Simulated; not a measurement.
# Tc of LuAs (Fm-3m) from its phonons, part 2 of 2

What Tc do the phonons of LuAs (Fm-3m) give, and how does it depend on μ*? The cell shown first is a relaxed one, from steps not shown here.

DFT PBEsol, scalar-relativistic, plane waves, PAW.

So far, log mean phonon energy ħω_log (meV): step 2 (coupling and resistivity: q 2×2×2, k 8×8×8, scattering …) 17.9.

### 3. Resistivity: q 3×3×3, k 9×9×9, scattering 12×12×12

The next rung changes the q mesh, which sets the reach of the force constants and couplings; the k mesh of the density and its response.

File input.yaml:

```yaml
crystal:
  lattice:
    - [0.0, 2.8047991488, 2.8047991488]
    - [2.8047991488, 0.0, 2.8047991488]
    - [2.8047991488, 2.8047991488, 0.0]
  atoms:
    - { symbol: Lu, position: [0.5, 0.5, 0.5] }
    - { symbol: As, position: [0.0, 0.0, 0.0] }
kpoints:
  mp_grid: { grid: [9, 9, 9] }
hamiltonian:
  xc: pbesol
scf:
  occupations: { method: methfessel_paxton, width: 0.2 }
output:
  eigenvalues: true
phonons:
  method: dfpt
  qmesh: [3, 3, 3]
  temperatures: { t_max: 1000, t_step: 50 }
  qpath:
    path:
      - [[0.0, 0.0, 0.0], [0.5, 0.0, 0.5], [0.625, 0.25, 0.625]]
      - [[0.375, 0.375, 0.75], [0.0, 0.0, 0.0], [0.5, 0.5, 0.5], [0.5, 0.25, 0.75], [0.5, 0.0, 0.5]]
    npoints: 10
  electrical_resistivity:
    mesh: [12, 12, 12]
    temperatures: [20.0, 50.0, 77.0, 100.0, 150.0, 200.0, 300.0, 400.0, 600.0, 800.0]
  superconductivity: { mesh: [12, 12, 12] }
```

Command:

```sh
$ dft run input.yaml --threads 4 --pin off --max-ram 10240MiB --backend cpu --events-out ev --progress --plain --runs-dir out
```

Numbers of over 12 decimals in the logs are rounded to 6 here.

Log:

```text
[...]
Crystal: 2 atoms, lattice volume = 44.130 Å³
Basis set: ecut = 420 eV, 869 PW (Γ), exchange–correlation on 54×54×54 points (8 copies of the dense FFT grid, shifted against one another)
Bands: 24, of which v1, the nominal top of the filled ones, is band 20 counted from 1 (19 counted from 0)
Symmetry: 48 space group operations
k-points: 35 of 729
[...]
SCF iter   1: F=—  HF=-19427.444314 eV  |F-HF|=—  |Δ(HF+E_count)|=         —  Δρ=1.64e-3  dr2=1.20e-3  ethr=1.77e-3  ⟨swp⟩=5.4  Hψ=3962  notcnv=0
[...]
SCF iter  11: F=-19427.441982 eV  HF=-19427.441982 eV  |F-HF|=7.28e-12  |Δ(HF+E_count)|=    0.00e0  S|Δr|=    0.00e0  Δρ=2.82e-8  dr2=2.46e-13  ethr=1.00e-12  ⟨swp⟩=7.7  Hψ=5309  notcnv=0
SCF 1 converged in 11 iterations: F = -19427.441982 eV  dr2 = 2.46e-13
[...]
SCF iter   2: F=-19427.441982 eV  HF=-19427.441982 eV  |F-HF|=3.64e-12  |Δ(HF+E_count)|=   3.41e-6  S|Δr|=    0.00e0  Δρ=1.20e-7  dr2=1.68e-12  ethr=1.00e-12  ⟨swp⟩=9.1  Hψ=5296  notcnv=0
SCF 2 converged in 2 iterations: F = -19427.441982 eV  dr2 = 1.68e-12
[...]
NSCF: frozen V_eff on 35 k-points
[...]
SCF iter   1: F=—  HF=-19427.444314 eV  |F-HF|=—  |Δ(HF+E_count)|=         —  Δρ=1.64e-3  dr2=1.20e-3  ethr=1.77e-3  ⟨swp⟩=5.4  Hψ=3962  notcnv=0
[...]
SCF iter  11: F=-19427.441982 eV  HF=-19427.441982 eV  |F-HF|=7.28e-12  |Δ(HF+E_count)|=    0.00e0  S|Δr|=    0.00e0  Δρ=2.82e-8  dr2=2.46e-13  ethr=1.00e-12  ⟨swp⟩=4.1  Hψ=2925  notcnv=0
SCF 3 converged in 11 iterations: F = -19427.441982 eV  dr2 = 2.46e-13
[...]
SCF converged after 11 iterations
[...]
Free energy (F): -19427.441982 eV
[...]
Internal energy: -19427.441308 eV  (E = F + TS)
E sigma→0 (E₀):  -19427.441814 eV
Entropy (-TS):   -0.000674 eV (-0.337 meV/atom)
Fermi energy:    13.939250 eV
[...]
--- Band table (eV; the first three rows and the last of 35) ---
  k-point 0: bands = [... 16 lower, 9.2694, 14.6482, 14.6482, 14.6482, 15.4052, 15.4052, 15.4052, 16.3726]
  k-point 1: bands = [... 16 lower, 9.2696, 13.2667, 13.8549, 13.8549, 15.7093, 15.7093, 15.8013, 17.3147]
  k-point 2: bands = [... 16 lower, 9.2701, 11.4774, 12.8774, 12.8774, 16.0270, 16.3068, 16.3068, 18.9966]
  k-point 34: bands = [... 16 lower, 9.2677, 10.5808, 11.2506, 11.5294, 16.5774, 17.1005, 17.9110, 19.1450]
[...]
ASR residual: 1.910e-5 → 0.000e0 eV/Å²; symmetrization residual: 2.379e-7 eV/Å²
  ASR residual per site (eV/Å²): 2.99e-7 1.91e-5
  Γ frequencies (cm⁻¹): 0.00 0.00 0.00 177.17 177.17 177.17
--- Phonons (arbitrary-q DFPT): 4 irreducible q on the 3×3×3 mesh ---
[...]
interpolated dispersion: 62 rows × 6 modes
[...]
--- Electrical resistivity: potentials and phonons of a 3×3×3 supercell ---
[...]
at the Fermi level of each mesh (of a tensor a third of its trace):
[...]
12×12×12                     0.1071              2.6739    0.1047    0.1122          18.351
          6×6×6                     0.1397              2.2314    0.1258    0.1282          19.536
          3×3×3                     0.1820              1.9472    0.1060    0.1177          18.244
  resistivity on the deck's mesh, µΩ·cm:
[...]
20.00     3.0367e-2              no     3.0367e-2     3.0367e-2     3.0368e-2       5.1104e-2         3.9083e-2
     50.00     5.9412e-1              no     5.9412e-1     5.9412e-1     5.9412e-1       8.4768e-1         5.9401e-1
     77.00      2.0381e0              no      2.0381e0      2.0381e0      2.0381e0        2.4778e0          1.9600e0
    100.00      3.6845e0              no      3.6845e0      3.6845e0      3.6845e0        4.1299e0          3.5075e0
    150.00      7.4230e0              no      7.4230e0      7.4230e0      7.4230e0        7.7731e0          7.0191e0
    200.00      1.0975e1              no      1.0975e1      1.0975e1      1.0975e1        1.1286e1          1.0365e1
    300.00      1.7692e1              no      1.7692e1      1.7692e1      1.7692e1        1.8042e1          1.6706e1
    400.00      2.4193e1              no      2.4193e1      2.4193e1      2.4193e1        2.4641e1          2.2850e1
    600.00      3.6979e1              no      3.6979e1      3.6979e1      3.6979e1        3.7708e1          3.4931e1
    800.00      4.9581e1              no      4.9581e1      4.9581e1      4.9581e1        5.0683e1          4.6820e1
[...]
Hall coefficient in a weak field at 50 K (a third of the trace): 2.144e-9 m³/C (as a tensor it moves by 0.6 % between the two finest meshes); by each state's relaxation time: 1.357e-9 m³/C; by a constant relaxation time: (none: it, or that of a finer mesh, parts from a neighbouring mesh's by over half of the finer one's)
[...]
vibrations of 27 cells: unjudged by the run; compare a larger repeat
[...]
--- Superconductivity: potentials and phonons of a 3×3×3 supercell ---
           mesh         λ    ħω_log (meV)  μ* declared at (meV)
       12×12×12    0.1047          18.351               20.579
          6×6×6    0.1258          19.536               21.094
          3×3×3    0.1060          18.244               19.437
  λ by the species' shares of the modes' patterns: Lu 0.0348, As 0.0699
[...]
0.08      0.000         0.000    none_found    none_found    none_found    none_found     none_found
      0.10          -             -    none_found    none_found    none_found    none_found     none_found
      0.12          -             -    none_found    none_found    none_found    none_found     none_found
      0.13          -             -    none_found    none_found    none_found    none_found     none_found
      0.14          -             -    none_found    none_found    none_found    none_found     none_found
      0.16          -             -    none_found    none_found    none_found    none_found     none_found
      0.20          -             -    none_found    none_found    none_found    none_found     none_found
  none_found: no transition down to 0.1 K
[...]
vibrations of 27 cells: unjudged by the run; compare a larger repeat
[...]
```

Elapsed: 3.9 min, on 4 threads of Arm Neoverse V1, shared host; peak memory 3.4 GiB.

Numbers from this step:

```
zero point energy                                 : 0.05139 eV/cell
highest frequency, solved or plainly interpolated : 209.8 cm⁻¹
Debye temperature (second moment)                 : 273 K
resistivity at 300 K                              : 17.69 μΩ cm
coupling constant λ                               : 0.1047
density of states at the Fermi level              : 0.1071 states/eV a spin and cell
log mean phonon energy ħω_log                     : 18.35 meV
transport coupling constant λ_tr                  : 0.1122, 0.1122, 0.1122 (xx, yy, zz)
Drude plasma energy                               : 2.674, 2.674, 2.674 eV (xx, yy, zz)
resistivity times mean free path                  : 53.4, 53.4, 53.4 × 10⁻¹⁶ Ω m² (xx, yy, zz)
second-moment phonon energy ħω₂                   : 20.58 meV
coupling λ by branch                              : 0.00568, 0.00618, 0.0114, 0.0387, 0.0227, 0.0201 (branches by rank of frequency)
```

An empty cell: under 1 mK by a formula, or no transition down to the floor of the Eliashberg search. Transition temperatures:

| μ* | McMillan Tc (K) | Allen–Dynes Tc (K) |
| --- | --- | --- |
| 0.08 | - | - |
| 0.1 | - | - |
| 0.12 | - | - |
| 0.13 | - | - |
| 0.14 | - | - |
| 0.16 | - | - |
| 0.2 | - | - |

Between step 2 and this run (k-mesh 9×9×9 and q mesh 3×3×3) the value for the log mean phonon energy ħω_log moves from 17.9 meV to 18.4 meV (+3 %).

### 4. Electron–phonon run: q 4×4×4, k 12×12×12, scattering 16×16×16

The next rung changes the q mesh, which sets the reach of the force constants and couplings; the k mesh of the density and its response; the scattering mesh, which samples the Fermi surface.

input.yaml, the sections that differ from step 3:

```yaml
kpoints:
  mp_grid: { grid: [12, 12, 12] }
phonons:
  method: dfpt
  qmesh: [4, 4, 4]
  temperatures: { t_max: 1000, t_step: 50 }
  qpath:
    path:
      - [[0.0, 0.0, 0.0], [0.5, 0.0, 0.5], [0.625, 0.25, 0.625]]
      - [[0.375, 0.375, 0.75], [0.0, 0.0, 0.0], [0.5, 0.5, 0.5], [0.5, 0.25, 0.75], [0.5, 0.0, 0.5]]
    npoints: 10
  electrical_resistivity:
    mesh: [16, 16, 16]
    temperatures: [20.0, 50.0, 77.0, 100.0, 150.0, 200.0, 300.0, 400.0, 600.0, 800.0]
  superconductivity: { mesh: [16, 16, 16] }
# crystal, hamiltonian, scf, output: as in step 3
```

Log:

```text
[...]
Crystal: 2 atoms, lattice volume = 44.130 Å³
Basis set: ecut = 420 eV, 869 PW (Γ), exchange–correlation on 54×54×54 points (8 copies of the dense FFT grid, shifted against one another)
Bands: 24, of which v1, the nominal top of the filled ones, is band 20 counted from 1 (19 counted from 0)
Symmetry: 48 space group operations
k-points: 72 of 1728
[...]
SCF iter   1: F=—  HF=-19427.446009 eV  |F-HF|=—  |Δ(HF+E_count)|=         —  Δρ=1.71e-3  dr2=1.41e-3  ethr=1.77e-3  ⟨swp⟩=5.4  Hψ=8239  notcnv=0
[...]
SCF iter   9: F=-19427.443518 eV  HF=-19427.443518 eV  |F-HF|=0.00e0  |Δ(HF+E_count)|=  1.82e-11  S|Δr|=    0.00e0  Δρ=1.13e-7  dr2=1.65e-12  ethr=1.00e-12  ⟨swp⟩=8.1  Hψ=11446  notcnv=0
SCF 1 converged in 9 iterations: F = -19427.443518 eV  dr2 = 1.65e-12
[...]
SCF iter   2: F=-19427.443518 eV  HF=-19427.443518 eV  |F-HF|=2.18e-11  |Δ(HF+E_count)|=   1.50e-6  S|Δr|=    0.00e0  Δρ=2.07e-7  dr2=9.42e-12  ethr=1.00e-12  ⟨swp⟩=5.6  Hψ=11982  notcnv=0
SCF 2 converged in 2 iterations: F = -19427.443518 eV  dr2 = 9.42e-12
[...]
SCF iter   1: F=—  HF=-19427.446009 eV  |F-HF|=—  |Δ(HF+E_count)|=         —  Δρ=1.71e-3  dr2=1.41e-3  ethr=1.77e-3  ⟨swp⟩=5.4  Hψ=8239  notcnv=0
[...]
SCF iter   9: F=-19427.443518 eV  HF=-19427.443518 eV  |F-HF|=0.00e0  |Δ(HF+E_count)|=  1.82e-11  S|Δr|=    0.00e0  Δρ=1.13e-7  dr2=1.66e-12  ethr=1.00e-12  ⟨swp⟩=4.9  Hψ=6375  notcnv=0
SCF 3 converged in 9 iterations: F = -19427.443518 eV  dr2 = 1.66e-12
[...]
SCF converged after 9 iterations
[...]
Free energy (F): -19427.443518 eV
[...]
Internal energy: -19427.444286 eV  (E = F + TS)
E sigma→0 (E₀):  -19427.443710 eV
Entropy (-TS):   0.000768 eV (0.384 meV/atom)
Fermi energy:    13.909202 eV
[...]
--- Band table (eV; the first three rows and the last of 72) ---
  k-point 0: bands = [... 16 lower, 9.2702, 14.6459, 14.6459, 14.6459, 15.4055, 15.4055, 15.4055, 16.3727]
  k-point 1: bands = [... 16 lower, 9.2703, 13.7134, 14.1156, 14.1156, 15.6061, 15.6061, 15.7293, 16.9581]
  k-point 2: bands = [... 16 lower, 9.2706, 12.3538, 13.3393, 13.3393, 15.9055, 15.9692, 15.9692, 18.1219]
  k-point 71: bands = [... 16 lower, 9.2698, 11.0886, 11.0886, 11.1636, 17.0149, 17.0149, 17.3950, 19.1658]
[...]
ASR residual: 1.052e-4 → 0.000e0 eV/Å²; symmetrization residual: 1.427e-7 eV/Å²
  ASR residual per site (eV/Å²): 3.66e-5 1.05e-4
  Γ frequencies (cm⁻¹): 0.00 0.00 0.00 175.67 175.67 175.67
--- Phonons (arbitrary-q DFPT): 8 irreducible q on the 4×4×4 mesh ---
[...]
interpolated dispersion: 62 rows × 6 modes
[...]
--- Electrical resistivity: potentials and phonons of a 4×4×4 supercell ---
[...]
at the Fermi level of each mesh (of a tensor a third of its trace):
[...]
16×16×16                     0.1182              2.8786    0.1181    0.1274          18.108
          8×8×8                     0.1158              2.4910    0.1126    0.1176          18.906
          4×4×4                     0.1177              1.9084    0.1086    0.1139          18.793
  resistivity on the deck's mesh, µΩ·cm:
[...]
20.00     3.7255e-2              no     3.7255e-2     3.7255e-2     3.7255e-2       5.8668e-2         4.7963e-2
     50.00     6.0057e-1              no     6.0057e-1     6.0057e-1     6.0057e-1       8.3272e-1         6.0497e-1
     77.00      2.0081e0              no      2.0081e0      2.0081e0      2.0081e0        2.4224e0          1.9398e0
    100.00      3.6174e0              no      3.6174e0      3.6174e0      3.6174e0        4.0364e0          3.4506e0
    150.00      7.2822e0              no      7.2822e0      7.2822e0      7.2822e0        7.5992e0          6.8828e0
    200.00      1.0766e1              no      1.0766e1      1.0766e1      1.0766e1        1.1033e1          1.0153e1
    300.00      1.7332e1              no      1.7332e1      1.7332e1      1.7332e1        1.7610e1          1.6326e1
    400.00      2.3641e1              no      2.3641e1      2.3641e1      2.3641e1        2.3987e1          2.2261e1
    600.00      3.5924e1              no      3.5924e1      3.5924e1      3.5924e1        3.6482e1          3.3816e1
    800.00      4.7954e1              no      4.7954e1      4.7954e1      4.7954e1        4.8806e1          4.5125e1
[...]
vibrations of 64 cells: unjudged by the run; compare a larger repeat
[...]
--- Superconductivity: potentials and phonons of a 4×4×4 supercell ---
           mesh         λ    ħω_log (meV)  μ* declared at (meV)
       16×16×16    0.1181          18.108               20.563
          8×8×8    0.1126          18.906               20.869
          4×4×4    0.1086          18.793               20.318
  λ by the species' shares of the modes' patterns: Lu 0.0388, As 0.0793
[...]
0.08      0.000         0.000    none_found    none_found    none_found    none_found     none_found
      0.10      0.000         0.000    none_found    none_found    none_found    none_found     none_found
      0.12          -             -    none_found    none_found    none_found    none_found     none_found
      0.13          -             -    none_found    none_found    none_found    none_found     none_found
      0.14          -             -    none_found    none_found    none_found    none_found     none_found
      0.16          -             -    none_found    none_found    none_found    none_found     none_found
      0.20          -             -    none_found    none_found    none_found    none_found     none_found
  none_found: no transition down to 0.1 K
[...]
vibrations of 64 cells: unjudged by the run; compare a larger repeat
[...]
```

Run time: 19 min. Hardware: 4 threads; peak memory 7.8 GiB; 73 min of CPU time.

This step gave:

| Quantity | Value |
| --- | --- |
| zero point energy | 0.05161 eV/cell |
| highest frequency, solved or plainly interpolated | 209.2 cm⁻¹ |
| Debye temperature (second moment) | 274 K |
| resistivity at 300 K | 17.33 μΩ cm |
| coupling constant λ | 0.1181 |
| density of states at the Fermi level | 0.1182 states/eV a spin and cell |
| log mean phonon energy ħω_log | 18.11 meV |
| transport coupling constant λ_tr | 0.1274, 0.1274, 0.1274 (xx, yy, zz) |
| Drude plasma energy | 2.879, 2.879, 2.879 eV (xx, yy, zz) |
| resistivity times mean free path | 46.82, 46.82, 46.82 × 10⁻¹⁶ Ω m² (xx, yy, zz) |
| second-moment phonon energy ħω₂ | 20.56 meV |
| coupling λ by branch | 0.00711, 0.00678, 0.0115, 0.0443, 0.024, 0.0244 (branches by rank of frequency) |

An empty cell: under 1 mK by a formula, or no transition down to the floor of the Eliashberg search. Transition temperatures:

| μ* | McMillan Tc (K) | Allen–Dynes Tc (K) |
| --- | --- | --- |
| 0.08 | - | - |
| 0.1 | - | - |
| 0.12 | - | - |
| 0.13 | - | - |
| 0.14 | - | - |
| 0.16 | - | - |
| 0.2 | - | - |

The Eliashberg function α²F has structure finer than the step of the table below, so its rows give means over 1 meV, whole bins alone (the curve runs from 0.1 to 25.5 meV). Peaks (meV: height): α²F 22.3: 0.796; α²F tr 22.3: 0.779.

Table of Eliashberg function α²F by phonon energy; means over each step:

| phonon energy (meV) | α²F | α²F tr |
| --- | --- | --- |
| 1 | 3.0e-5 | 0 |
| 2 | 5.8e-4 | 2.1e-4 |
| 3 | 0.00161 | 9.5e-4 |
| 4 | 0.00271 | 0.00236 |
| 5 | 0.00356 | 0.00361 |
| 6 | 0.00482 | 0.00557 |
| 7 | 0.00612 | 0.00782 |
| 8 | 0.00749 | 0.0103 |
| 9 | 0.0187 | 0.0248 |
| 10 | 0.0184 | 0.0226 |
| 11 | 0.0140 | 0.0170 |
| 12 | 0.00866 | 0.0101 |
| 13 | 0.00891 | 0.00901 |
| 14 | 0.0124 | 0.0113 |
| 15 | 0.00455 | 0.00477 |
| 16 | 0.00131 | 0.00177 |
| 17 | 1.9e-5 | 2.8e-5 |
| 18 | 0 | 0 |
| 19 | 0 | 0 |
| 20 | 0 | 0 |
| 21 | 0.00483 | 0.00530 |
| 22 | 0.553 | 0.561 |
| 23 | 0.273 | 0.286 |
| 24 | 0.169 | 0.196 |

The Eliashberg function α²F has structure finer than the step of the table below, so its rows give means over 1 meV, whole bins alone (the curve runs from 0.1 to 25.5 meV). Peaks (meV: height): α²F 22.3: 0.796; Lu 9.1: 0.0203, 22.3: 0.159; As 22.3: 0.637.

Table of Eliashberg function α²F by phonon energy; means over each step:

| phonon energy (meV) | α²F | Lu | As |
| --- | --- | --- | --- |
| 1 | 3.0e-5 | 1.0e-5 | 0 |
| 2 | 5.8e-4 | 4.1e-4 | 1.5e-4 |
| 3 | 0.00161 | 0.00115 | 4.8e-4 |
| 4 | 0.00271 | 0.00196 | 7.5e-4 |
| 5 | 0.00356 | 0.00261 | 9.5e-4 |
| 6 | 0.00482 | 0.00361 | 0.00123 |
| 7 | 0.00612 | 0.00464 | 0.00148 |
| 8 | 0.00749 | 0.00575 | 0.00170 |
| 9 | 0.0187 | 0.0149 | 0.00384 |
| 10 | 0.0184 | 0.0150 | 0.00342 |
| 11 | 0.0140 | 0.0117 | 0.00226 |
| 12 | 0.00866 | 0.00739 | 0.00129 |
| 13 | 0.00891 | 0.00786 | 0.00103 |
| 14 | 0.0124 | 0.0116 | 7.8e-4 |
| 15 | 0.00455 | 0.00426 | 2.8e-4 |
| 16 | 0.00131 | 0.00125 | 4.9e-5 |
| 17 | 1.9e-5 | 1.9e-5 | 0 |
| 18 | 0 | 0 | 0 |
| 19 | 0 | 0 | 0 |
| 20 | 0 | 0 | 0 |
| 21 | 0.00483 | 7.7e-4 | 0.00403 |
| 22 | 0.553 | 0.111 | 0.443 |
| 23 | 0.273 | 0.0560 | 0.217 |
| 24 | 0.169 | 0.0301 | 0.139 |

### 5. Results

| Quantity | Value |
| --- | --- |
| meshes | q 4×4×4, k 12×12×12, scattering 16×16×16 |
| coupling constant λ | 0.118 |
| log mean phonon energy ħω_log | 18.1 meV |

In words: In the last run (PBEsol, q 4×4×4, k 12×12×12, scattering 16×16×16), with λ = 0.12 and ħω_log = 18.1 meV, Tc at μ* = 0.13 is under 1 mK by the formulas. In that run Allen and Dynes's formula gives no transition above 0.05 K at μ* = 0.10 or more. By the run's own test λ is not converged in the fine mesh: it moves by 5 % between the two finest, and by up to 20 % in the other runs. The run's transport test calls it not converged in the mesh; ρ(300 K) moves by 23 % in the component that moves most. Over the runs, λ takes the values 0.105, 0.105 and 0.118, in the order shown. μ* is a typed number, phonons are harmonic, and spin fluctuations are left out; with λ this near or under μ*(1 + 0.62 λ), the formulas give Tc only to its order of magnitude, or none.

[Logs are printed without paths, hosts, clocks, repeated set-up lines and the standing remarks that a program may print on its own settings, such as how far it seeks lower states.]

[Hosts, paths, dates, database ids (printed as entryN), source tags and the programs' standing remarks are cut or masked in the printed files.]
